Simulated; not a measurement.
# Charge state 0 of V_F in MgF2 (P4_2/mnm), part 2 of 2

One charge state (0) of a vacancy in MgF2 (P4_2/mnm), run in a cell of 36 host atoms with 1 F taken out.

Plane-wave PAW DFT, PBEsol; relaxation and single points of a defect supercell.

So far: Set-up; Relaxation, PBEsol.

## (3) Levels and charges at this geometry

Level of this step: plane-wave PAW DFT, PBEsol; single point of a neutral defect supercell on the structure relaxed with PBEsol; PAW set soft_1.

The relaxed structure is kept and the sampling changed to a 2×2×2 shifted mesh. This run also reports how far each state near the gap is spread, and the spin density at the nuclei.

The sampling is now a 2×2×2 shifted mesh.

The input, q0_M1.point/input.yaml:

```yaml
crystal:
  checkpoint: "../q0_M1.relax.run"
  host: checkpoint
basis:
  ecutwfc: 420
  xc_grid: 2
hamiltonian:
  xc: pbesol
  pseudopotentials: { kind: paw, paw: { folder: soft_1 }, xc_functional: pbe }
kpoints:
  mp_grid: { grid: [2, 2, 2], shift: [0.5, 0.5, 0.5] }
magnetization:
  spin_polarized: true
  initial_magnetization: 1
  spin_locking: { lock_magnetization: hard }
scf:
  occupations: { method: fermi_dirac, width: 0.01 }
  max_iter: 80
output:
  forces: true
  eigenvalues: true
  charged_corrections:
    epsilon: [2.03, 2.03, 2.06]
    static_epsilon: [5.73, 5.73, 4.84]
    defect_position: [0.5, 0.303463, 0.5]
  eigenstates: { localisation: true }
  populations: true
  efg: {}
checkpoint:
  read: "../q0_M1.relax.run"
  write: "../q0_M1.point.run"
  compress: false
  write_wavefunctions: false
  write_every: 100000
```

Started as:

```
dft run input.yaml --threads 4 --pin off --max-ram 7536MiB --backend cpu --events-out ev --progress --plain --runs-dir out
```

Numbers of over 12 decimals in the logs are rounded to 6 here.

The log of the run:

```text
[...]
crystal.checkpoint: the structure is that of <dir>, a `relax` run, at its step 4: its result, under pbesol at a charge of 0 e; 35 atoms read, 0 with a starting moment; crystal.structure_sha256 for this input is
[...]
Crystal: 35 atoms, lattice volume = 395.646 Å³
Basis set: ecut = 420 eV, 7731 PW (Γ), exchange–correlation on 90×90×128 points (8 copies of the dense FFT grid, shifted against one another)
Bands: 176, of which v1, the nominal top of the filled ones, is band 141 counted from 1 (140 counted from 0)
Symmetry: 1 space group operations
[...]
k-points: 4 of 8 (time reversal used)
[...]
Stability of the state it starts from, as read at its close in the collinear treatment: not read negative (Ritz values of 1 − χ₀K, real part plus size of imaginary part, from 0.99 to 1.3, by its mixing steps under no symmetry); [...]
Starting moments: Σ|m| = 1 μB on 35 of 35 sites; this step starts from the density that it was given
[...]
iter 1 solved again at ethr=3.83e-8 eV; its pass at ethr=3.10e-3 eV (dr2=1.07e-4 eV) is discarded
[...]
SCF iter   5: F=-41410.955965 eV  HF=-41410.955965 eV  |F-HF|=2.76e-10  |Δ(HF+E_count)|=   2.93e-8  Δρ=4.66e-7 (↑4.08e-7 ↓4.66e-7)  dr2=2.25e-9  dr2_m=1.66e-10  M=1.000 μB ∫|m|=1.011 μB  ethr=1.64e-11  ⟨swp⟩=3.6  Hψ=4178  notcnv=0
SCF 1 converged in 5 iterations: F = -41410.955965 eV  dr2 = 2.25e-9
[...]
SCF converged after 5 iterations
Magnetization: 1.0000 μB (141.0000 up, 140.0000 down)
Absolute magnetization: 1.0076 μB (∫|ρ↑−ρ↓|, with the PAW one-centre terms)
[...]
Per-site moments (μB) at R_I (Å): [(0.000692757, 0.821184), (0.000325818, 0.819600), (9.943228865018772e-5, 0.820719), [... 32 left out ...]
Free energy (F): -41410.955965 eV
[...]
Internal energy: -41410.955965 eV  (E = F + TS)
E sigma→0 (E₀):  -41410.955965 eV
Fermi energy:    7.917428 (↑ 8.638612, ↓ 5.248131) eV
[...]
--- Forces (eV/Å), atoms counted from 1 ---
  atom   1  Mg     0.00002577    -0.00050145    -0.00183611
  atom   2  Mg     0.00027118     0.00034873    -0.00022282
  [... 11 atoms left out ...]
  atom  14  Mg     0.00010902     0.00177427     0.00315031
  [... 1 atom left out ...]
  atom  16  Mg     0.00153513     0.00142667     0.00320482
  atom  17  F      0.00049867    -0.00103644    -0.00295847
  [... 2 atoms left out ...]
  atom  20  F      0.00285333     0.00111070    -0.00026031
  atom  21  F     -0.00324930    -0.00033508    -0.00079505
  [... 5 atoms left out ...]
  atom  27  Mg    -0.00069044     0.00150639     0.00314497
  atom  28  F     -0.00018913     0.00071449     0.00102350
  atom  29  F     -0.00001154    -0.00031602     0.00235530
  [... 2 atoms left out ...]
  atom  32  F     -0.00075356    -0.00006114    -0.00290317
  atom  33  F     -0.00145199    -0.00469756    -0.00386269
  [... 2 atoms left out ...]
  max |Σ_I F_I| component: 1.33e-5 eV/Å
--- PAW observables at the nuclei: V_zz in 10²¹ V/m², potentials from the cell's mean, atoms counted from 1 ---
  [... 26 lines on atoms farther from the defect left out ...]
  atom  14  Mg V_zz =    -1.058999   η = 0.7434   by run symmetry: allowed
            electrostatic potential = -1099.738768 V   contact ρ = 7791.195544 e/Å³   contact ρ_s (e/Å³): all electrons +1.291793, valence +1.278669
  [... 2 lines on atoms farther from the defect left out ...]
  atom  16  Mg V_zz =    +1.159646   η = 0.0934   by run symmetry: allowed
[...]
atom  17  F  V_zz =    -5.033736   η = 0.3617   by run symmetry: allowed
[...]
atom  20  F  V_zz =    -5.479561   η = 0.5123   by run symmetry: allowed
[...]
atom  21  F  V_zz =    -4.877940   η = 0.3240   by run symmetry: allowed
[...]
atom  27  Mg V_zz =    +1.158432   η = 0.0951   by run symmetry: allowed
[...]
atom  28  F  V_zz =    -5.034793   η = 0.3610   by run symmetry: allowed
[...]
atom  29  F  V_zz =    -4.876609   η = 0.3249   by run symmetry: allowed
[...]
atom  32  F  V_zz =    -4.878975   η = 0.3244   by run symmetry: allowed
[...]
atom  33  F  V_zz =    -5.033191   η = 0.3602   by run symmetry: allowed
[...]
--- Band table (eV; the first three rows and the last of 8) ---
[...]
[... further k-points left out ...]
--- Löwdin populations: 35 sites ---
  site symbol       q [e]    m [muB]
     0     Mg      8.3453     0.0013
     1     Mg      8.3473     0.0038
  [... 11 atoms left out ...]
    13     Mg      8.5110     0.1991
  [... 1 atom left out ...]
    15     Mg      8.4962     0.1809
    16      F      7.7789     0.0094
  [... 2 atoms left out ...]
    19      F      7.7834     0.0222
    20      F      7.7786     0.0098
  [... 5 atoms left out ...]
    26     Mg      8.4964     0.1812
    27      F      7.7789     0.0094
    28      F      7.7786     0.0098
  [... 2 atoms left out ...]
    31      F      7.7786     0.0098
    32      F      7.7789     0.0094
  [... 2 atoms left out ...]
  spilling = 0.005238 (of n_electrons = 281.000000)
```

Elapsed: 33 s, on 4 threads of Arm Neoverse V1, shared host; peak memory 1.5 GiB; 2.1 min of CPU time.

Under PBEsol at a 2×2×2 shifted mesh the largest force component on this structure is 0.00 eV/Å.

States next to the filling edge at the first k-point, on the run's own zero (eigenstates.tsv). The participation number counts the atoms that a state is spread over, of 35; bands count from 0.

| spin | band | energy (eV) | occupation | participation | largest share on | share |
| --- | --- | --- | --- | --- | --- | --- |
| down | 134 | 1.506 | 1.00 | 15.5 | F19 | 0.10 |
| down | 135 | 1.522 | 1.00 | 15.0 | F10 | 0.09 |
| down | 136 | 1.529 | 1.00 | 18.7 | F9 | 0.09 |
| down | 137 | 1.606 | 1.00 | 20.3 | F23 | 0.09 |
| down | 138 | 1.677 | 1.00 | 20.1 | F19 | 0.10 |
| down | 139 | 1.833 | 1.00 | 22.0 | F9 | 0.06 |
| down | 140 | 8.662 | 0.00 | 11.5 | Mg14 | 0.16 |
| down | 141 | 10.343 | 0.00 | 31.0 | Mg27 | 0.05 |
| down | 142 | 11.165 | 0.00 | 26.6 | F32 | 0.07 |
| down | 143 | 11.665 | 0.00 | 25.2 | Mg14 | 0.07 |
| down | 144 | 12.336 | 0.00 | 26.3 | F34 | 0.06 |
| up | 135 | 1.518 | 1.00 | 13.9 | F9 | 0.10 |
| up | 136 | 1.522 | 1.00 | 16.0 | F6 | 0.11 |
| up | 137 | 1.599 | 1.00 | 20.1 | F23 | 0.09 |
| up | 138 | 1.665 | 1.00 | 19.7 | F19 | 0.10 |
| up | 139 | 1.825 | 1.00 | 21.5 | F9 | 0.06 |
| up | 140 | 7.172 | 1.00 | 7.6 | Mg14 | 0.21 |
| up | 141 | 10.105 | 0.00 | 33.0 | Mg27 | 0.04 |
| up | 142 | 10.909 | 0.00 | 24.3 | Mg16 | 0.09 |
| up | 143 | 11.421 | 0.00 | 20.1 | Mg14 | 0.10 |
| up | 144 | 11.971 | 0.00 | 19.9 | Mg27 | 0.13 |
| up | 145 | 12.289 | 0.00 | 27.0 | F9 | 0.06 |

Under PBEsol at the first k-point of a 2×2×2 shifted mesh, the highest filled state is spin up, spread over 8 of 35 atoms, and the lowest empty one, 1.49 eV above it, is spin down, spread over 12 of 35 atoms.

Valence electrons by atom (Löwdin), nearest atoms first, with the excess over far atoms of the same element, which can also hold differences between inequivalent host sites (the log counts sites from 0):

| atom | distance from the centre (Å) | electrons | excess |
| --- | --- | --- | --- |
| Mg14 | 2.00 | 8.511 | 0.165 |
| Mg27 | 2.01 | 8.496 | 0.151 |
| Mg16 | 2.01 | 8.496 | 0.150 |
| F20 | 2.56 | 7.783 | 0.006 |
| F28 | 2.82 | 7.779 | 0.002 |
| F32 | 2.82 | 7.779 | 0.001 |
| F17 | 2.82 | 7.779 | 0.002 |
| F33 | 2.82 | 7.779 | 0.002 |

The atoms' spheres hold 0.18 of the 1 μB, none over 0.03 μB.

Isotropic hyperfine couplings from the contact spin densities (Fermi contact term with core polarisation, no dipolar part), the largest:

| atom | isotope | distance from the centre (Å) | contact spin density (e/Å³) | A (MHz) |
| --- | --- | --- | --- | --- |
| F20 | 19F | 2.56 | 0.650 | 405.3 |
| F22 | 19F | 2.83 | 0.339 | 211.0 |
| F28 | 19F | 2.82 | 0.338 | 210.8 |
| F17 | 19F | 2.82 | 0.338 | 210.8 |
| F33 | 19F | 2.82 | 0.338 | 210.7 |
| F32 | 19F | 2.82 | 0.323 | 201.6 |
| F21 | 19F | 2.83 | 0.323 | 201.6 |
| F18 | 19F | 2.83 | 0.323 | 201.4 |
| F29 | 19F | 2.83 | 0.323 | 201.3 |
| F12 | 19F | 3.08 | 0.202 | 126.2 |

From the caveats of place-levels on the PBEsol run of this state at a 2×2×2 shifted mesh, each cut to its opening words:

- charge 0 (1 μB): flagged: stability check not made

## (4) Summary of results

```yaml
charge: 0
total_moment: 1.00 μB, locked in the input
energy_gained_in_the_first_finished_relaxation_of_this_state_as_set_up: 0.42 eV, from the randomly displaced start
largest_displacement_from_the_ideal_sites: 0.02 Å
atoms_nearest_to_the_centre: Mg 2.00, Mg 2.01, Mg 2.01, F 2.56, F 2.82, F 2.82, F 2.82, F 2.82, F 2.83, F 2.83, F 2.83, F 2.83 Å
highest_filled_state_at_the_first_k_point: spin up, spread over 8 of 35 atoms
lowest_empty_state_at_the_first_k_point: 1.49 eV above it, spin down, spread over 12 of 35 atoms
largest_contact_hyperfine_coupling: 405 MHz (19F, F20)
```

What this shows: At charge 0 the cell relaxes by 0.42 eV from its start (a figure that depends in part on that start) in its first finished relaxation; after the last one (PBEsol) atoms stand up to 0.02 Å from the ideal sites; at the first k-point the highest filled state is spread over 8 of 35 atoms and the lowest empty one lies 1.49 eV above it. place-levels (PBEsol) holds charge 0 at 1 μB, and puts (+1/0) at 5.14 eV and (0/−1) at 6.47 eV above the valence top, with a gap of 6.89 eV. The energy fell by 0.417 eV from the randomly displaced start; against the sites as typed, F20 ends farthest off, by 0.02 Å, once the mean shift is taken out. Limits: the images are only 6.6 Å apart; PBEsol makes the gap too small and tends to spread out bound carriers.

[Logs are printed without paths, hosts, clocks, repeated set-up lines and the standing remarks that a program may print on its own settings, such as how far it seeks lower states.]

[Hosts, paths, dates, database ids (printed as entryN), source tags and the programs' standing remarks are cut or masked in the printed files.]

[A defect's name tells the site on which it was built; relaxed atoms can leave that site.]

[For some hosts the program warned that the k-mesh of the response run may be too coarse for force constants and the static dielectric constant; such warnings are not shown here.]
